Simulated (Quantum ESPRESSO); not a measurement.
# CaMn2As2: energy over the lowest, no spin polarisation against volume, fitted and tested on a withheld row

System: CaMn2As2, 1 Ca, 2 Mn and 2 As in the cell, space group P-3m1. From the study “CaMn2As2: orders under volume”.

Method: PBE; plane waves with GBRV 1.5 PBE potentials (Quantum ESPRESSO 7.5). Settings shared by all rows: cutoff 544.23 eV, 8×8×4 k-mesh, fermi-dirac occupations, smearing width 0.05 eV.

Computed values, one withheld:

```tsv
volume (factor)	energy over the lowest, no spin polarisation (meV an atom)
0.92	271.5
0.96	?
1	302.2
1.04	342.1
1.08	393.6
```

Q: What energy over the lowest, no spin polarisation should the row at volume = 0.96 factor hold? Fit a suitable law to the other rows.

**Law.** Energy against volume follows the Birch–Murnaghan form, which is a polynomial in the Eulerian strain: second order (which fixes B′ at 4), a parabola in t = (V/1)^(−2/3) − 1. In symbols, E = c0 + c1 t + c2 t², with energy over the lowest, no spin polarisation in meV an atom.

**Fit.** Least squares on 4 rows gives c0 = 302.308, c1 = -1225.84 and c2 = 12011.5.

```tsv
volume (factor)	t	computed	fit	computed − fit
0.92	0.057162	271.5	271.48	0.02
1	0	302.2	302.31	-0.11
1.04	-0.025808	342.1	341.95	0.15
1.08	-0.050013	393.6	393.66	-0.06
```

The slope vanishes at t = 0.05103, so the minimum lies at V = 1 × (1 + t)^(−3/2) = 0.9281. That is the minimum of this magnetic state alone.

Shape and fractional positions are held, so this modulus can lie above that of a cell free to relax.

**Prediction.** At volume = 0.96 factor, t = 0.027588, so the law predicts 277.63 meV an atom. The computed value is 277.4 meV an atom, 0.23 below the prediction. The row lies between fitted rows, so this is an interpolation.

Wall times in the study that this comes from, which may hold more runs than are used here (Quantum ESPRESSO's pw.x, SCF, CaMn2As2, 5 atoms, k-mesh 8×8×4, cutoff 544.2 eV), all on 2 MPI ranks of Intel Xeon 6975P-C (Granite Rapids), shared host:

| level | runs | wall time |
| --- | --- | --- |
| PBE, spin-polarised | 10 | 51 to 67 s each |
| PBE | 5 | 26 to 32 s each |

[Logs and program files are shortened in this print: banners, set-up blocks, solver, clock and traceback lines can be left out without a mark of their own.]

[Logs are printed without paths, hosts, clocks, repeated set-up lines and the standing remarks that a program may print on its own settings, such as how far it seeks lower states.]

[Hosts, paths, dates, database ids (printed as entryN), source tags and the programs' standing remarks are cut or masked in the printed files.]

[Where a cell is said to come from a database of computed structures, the database is the Materials Project.]
